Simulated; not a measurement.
## Predicting a coupling of CrI2 monolayer from a short series in in-plane strain

One exchange coupling of CrI2 monolayer was computed for several values of in-plane strain. Fit a simple law to all rows but one, and predict the row left out.

Program: an electronic-structure code. Level of theory: PBEsol with U = 3.5 eV on Cr d; plane-wave spin-polarised DFT, collinear, PAW, exchange couplings from one run's states; PAW set soft_1. Results are calculated unless marked as measured.

### 1. The structure

The cell holds 3 atoms: 1 Cr and 2 I. Cell: a = 4.101 Å, b = 4.101 Å, c = 18.259 Å, α = 90.0°, β = 90.0°, γ = 120.0°. It derives from CrI2. one layer cut from the bulk crystal, unrelaxed, 15 A of vacuum. Vacuum lies along c.

Structure file:

```cif
data_structure
_symmetry_space_group_name_H-M 'P 1'
_symmetry_Int_Tables_number 1
_cell_length_a 4.1012
_cell_length_b 4.1012
_cell_length_c 18.2589
_cell_angle_alpha 90.000
_cell_angle_beta 90.000
_cell_angle_gamma 120.000
_cell_volume 265.97
loop_
_atom_site_label
_atom_site_type_symbol
_atom_site_fract_x
_atom_site_fract_y
_atom_site_fract_z
_atom_site_occupancy
Cr1 Cr 0.66667 0.33333 0.50029 1
I2 I 0.00000 0.00000 0.41076 1
I3 I 0.33333 0.66667 0.58924 1
```

### 2. The reference run

Input file input.yaml:

```yaml
crystal:
  lattice:
    - [4.101192, 0.0, 0.0]
    - [-2.050596, 3.551736, 0.0]
    - [0.0, 0.0, 18.25888]
  atoms:
    - { symbol: Cr, position: [0.666667, 0.333333, 0.500291], spin: 3.9 }
    - { symbol: I, position: [0.0, 0.0, 0.410759] }
    - { symbol: I, position: [0.333333, 0.666667, 0.589241] }
magnetization:
  spin_polarized: true
kpoints:
  mp_grid: { grid: [6, 6, 1] }
  band_path:
    path:
      - [0.0, 0.0, 0.0]
      - [0.5000000242, -3.22e-08, 0.0]
      - [0.3333333494, 0.333333285, 0.0]
      - [0.0, 0.0, 0.0]
    npoints: 11
hamiltonian:
  xc: pbesol
  hubbard:
    sites: [{ species: Cr, l: d, u_eff: 3.5, starting_ns: occupation_matrices }]
    projectors: ortho-atomic
  pseudopotentials: { kind: paw, paw: { folder: soft_1 }, xc_functional: pbe }
scf:
  occupations: { method: fermi_dirac, width: 0.05 }
  lower_state_search: "off"
output:
  write_bands: true
  eigenstates:
    nscf_kmesh: { grid: [10, 10, 1] }
    top_band: c48
    exchange_couplings: { magnetic: [{ species: Cr }] }
checkpoint:
  read: ground.run
```

The run is started by

```
dft run input.yaml --threads 4 --pin off --max-ram 8192MiB --backend cpu --events-out ev --progress --plain --runs-dir out
```

Numbers of over 12 decimals in the logs are rounded to 6 here.

Output:

```text
[...]
k-point 1 ↑: bands = [... 20 lower, -3.3373, -3.1781, -2.2763, -2.0888, -1.8746, -1.0583, 0.0724, 3.4883, ... 4 higher]
  k-point 2 ↑: bands = [... 20 lower, -3.4951, -3.4454, -2.9933, -2.4463, -2.3513, -0.9404, 0.0291, 2.8709, ... 4 higher]
  k-point 12 ↓: bands = [... 20 lower, -2.8511, -2.6191, 2.9297, 3.1716, 3.3507, 3.6156, 3.7685, 4.2290, ... 4 higher]
Occupation matrices written to <dir>
[key lines of the parts left out:]
SCF converged after 14 iterations
Magnetization: 4.0000 μB (26.0000 up, 22.0000 down)
Free energy (F): -18213.238994 eV
Fermi energy:    -0.391895 eV
```

Run time: 58 s. Hardware: 4 threads of Intel Xeon Platinum 8488C (Sapphire Rapids), shared host; peak memory 2.1 GiB; 3.6 min of CPU time.

The state is ferromagnetic, the couplings are taken by the formula for constrained moments, and E = −Σ J_ij e_i·e_j over ordered pairs of unit vectors. The series follows the Cr–Cr pairs at 4.10 Å that are the strongest in this run (other pairs at that distance have 0.103 to 0.103 meV and are not followed). The other runs scale the plane of the sheet and the atoms with it by 1 + ε, without relaxing, and converge the same order anew.

### 3. The series

| strain ε (%) | J (meV) | mean-field temperature (K) | largest moment (μB) | cheapest rotation on the mesh | gap |
| --- | --- | --- | --- | --- | --- |
| -4 | 1.606 | 182 | 3.81 | not negative | none |
| -2 | 2.188 | 158 | 3.83 | not negative | none |
| -1 | 2.418 | 154 | 3.85 | not negative | none |
| 0 | 2.606 | 151 | 3.87 | not negative | open |
| +1 | 2.764 | 150 | 3.88 | not negative | open |
| +2 | ? | ? | ? | ? | ? |
| +4 | 3.079 | 148 | 3.93 | not negative | open |

The cheapest rotation is the lowest energy of a small turn of the moments; a negative one marks a state that is not the lowest by its couplings. Wanted: J at strain ε = +2 %.

### 4. The fit

J is a net of several terms, and no law is assured; as a first guess try a power of the distance, |J| ∝ d^(−n), a straight line of ln|J| against ln(1 + ε): ln|J| = a + b ln(1 + ε), with n = −b.

| x = ln(1 + ε) | y = ln\|J\| | x − x̄ | y − ȳ | fit |
| --- | --- | --- | --- | --- |
| -0.04082 | 0.4737 | -0.0372 | -0.399 | 0.5812 |
| -0.02020 | 0.7830 | -0.0166 | -0.0901 | 0.7431 |
| -0.01005 | 0.8829 | -0.00640 | 0.00981 | 0.8229 |
| 0 | 0.9578 | 0.00365 | 0.0847 | 0.9018 |
| 0.009950 | 1.017 | 0.0136 | 0.144 | 0.9799 |
| 0.03922 | 1.125 | 0.0429 | 0.251 | 1.210 |

With x̄ = -0.003651 and ȳ = 0.8731, least squares gives b = Σ(x − x̄)(y − ȳ)/Σ(x − x̄)² = 7.854 and a = ȳ − b x̄ = 0.9018. At x = 0.01980 the line gives y = 1.057, so J = 2.88 meV.

### 5. Summary of results

| Quantity | Value |
| --- | --- |
| J predicted by the fit | 2.88 meV |
| J of the withheld run | 2.90 meV |
| mean-field temperature of the withheld run | 149 K |
| largest moment of the withheld run | 3.90 μB |
| its cheapest rotation and gap | not negative, open |

The fit predicts 2.88 meV, and the withheld run gave 2.90 meV: a miss of under 1 %. The line holds the rows used within 12 % of J, so the simple law is only rough over this range. No exponent is read from so poor a fit. In 7 of the 7 runs the program gave no Tyablikov temperature (low dimensional).

What this leaves open: Computed site moments are counted inside spheres whose size follows the cell. Atoms were strained with the cell and not relaxed. Temperatures are mean-field values for classical spins, which lie above the model's own transition. Against total energies, these couplings put the other orders at 22 meV («antiferro q=(0,1/2,0) +−», self-consistent 24) a magnetic atom above «ferro +» (free energies at a smearing of 0.05 eV; pairs out to 7.1 Å, the last 1 Å of which moves the sums by up to 1.6 meV; q in fractions of the reciprocal vectors of the smallest cell). The program's own search for lower states was off in the run that this rests on.

[Logs and program files are shortened in this print: banners, set-up blocks, solver, clock and traceback lines can be left out without a mark of their own.]

[Logs are printed without paths, hosts, clocks, repeated set-up lines and the standing remarks that a program may print on its own settings, such as how far it seeks lower states.]

[Hosts, paths, dates, database ids (printed as entryN), source tags and the programs' standing remarks are cut or masked in the printed files.]

[Where a cell is said to come from a database of computed structures, the database is the Materials Project.]
